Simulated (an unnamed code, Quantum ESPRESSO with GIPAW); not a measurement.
# AlO(OH): reducing one 1H shielding tensor by hand

A GIPAW calculation (PBEsol, plane-wave PAW, Quantum ESPRESSO with GIPAW in a patched development version; no macroscopic shape term) gives this shielding tensor, in ppm and Cartesian axes, for one H site of AlO(OH) (atom 7; centred between two O, which may be the mean of two off-centre places; site symmetry 2/m):

```
     16.550      -18.702        0.000
    -18.866        1.841        0.000
      0.000        0.000      -12.355
```

The cell is the Pnnm form of a database entry, atoms relaxed, static and at 0 K.

Shifts follow from reference lines fitted to measured solids with this functional and these files. 1H: δ = (29.71 − σ) / 1.204, zero at TMS, fitted to 11 measured values, from Ca(BH4)2, Ca(OH)2, CsH2PO4, LiBH4, LiH, MgH2, NaH, NaOH and NH4H2PO4, with a scatter of 0.61 ppm r.m.s., with σ taken with the shape term of a sphere (10.2 ppm here). Kinds of site that fitted badly were split off after the misses were seen, so the scatter is that of the points kept.

**Task.** Find the isotropic shielding, the principal values, span and skew, and the reduced anisotropy and asymmetry, and turn them into shifts.

1. The isotropic value is a third of the trace: (16.550 + 1.841 − 12.355) / 3 = 2.01 ppm.

2. Line positions depend to first order on the symmetric part alone, (σ + σᵀ)/2. The antisymmetric part, at most 0.08 ppm here, drops out. Less the isotropic value, the symmetric part is

```
     14.538      -18.784        0.000
    -18.784       -0.171        0.000
      0.000        0.000      -14.367
```

3. For this traceless matrix D, let p = tr(D²)/6 = 187.2 and q = det(D)/2 = 2552. With φ = arccos(q / p^(3/2)) / 3 = 1.67°, the eigenvalues are 2√p cos(φ + 120°·m): 27.36, -12.99 and -14.37. So σ11 = -12.36, σ22 = -10.98 and σ33 = 29.37 ppm.

4. Span Ω = σ33 − σ11 = 41.72 ppm. Skew κ = 3(σ_iso − σ22)/Ω = 0.93.

5. In the Haeberlen order, zz is the value farthest from σ_iso (29.37), yy the nearest (-10.98). The reduced anisotropy is σ_zz − σ_iso = 27.36 ppm and η = (σ_yy − σ_xx)/(σ_zz − σ_iso) = 0.05.

6. On the shift scale δ = (29.71 − σ − 10.16) / 1.204: δ_iso = 14.57 ppm, δ11 = 26.50, δ22 = 25.35, δ33 = -8.16 ppm. From the shielding alone, a static powder pattern of a rigid site has its edges at δ11 and δ33 and its peak at δ22; dipolar couplings among these abundant spins would blur it. The line's scatter, 0.61 ppm, is the least error to expect on δ_iso. The slope was fitted to isotropic values, so its use on principal values is an assumption. The sphere's term is a rough estimate taken as isotropic; its anisotropy can move the principal values by a few ppm, most in hexagonal and trigonal cells, where this build's susceptibility is unreliable.

Measured cost of this study's runs, whether or not they are used above (PBEsol, AlHO2, 8 atoms, k-mesh 4×4×6, cutoff 55 Ry), all on 4 MPI ranks of Arm Neoverse V2, shared host:

| program | run | wall time |
| --- | --- | --- |
| Quantum ESPRESSO's pw.x | SCF | 16 s |
| Quantum ESPRESSO's gipaw.x | NMR shieldings | 68 s |

Each time is that of one step. Some steps read the files of earlier runs, which need not all be listed here.

[Banner, clock, file and message-heading lines were taken out of the pw.x and gipaw.x logs.]

[Logs are printed without paths, hosts, clocks, repeated set-up lines and the standing remarks that a program may print on its own settings, such as how far it seeks lower states.]

[Hosts, paths, dates, database ids (printed as entryN), source tags and the programs' standing remarks are cut or masked in the printed files.]

[This study's Quantum ESPRESSO runs used a patched development version (8.0dev).]
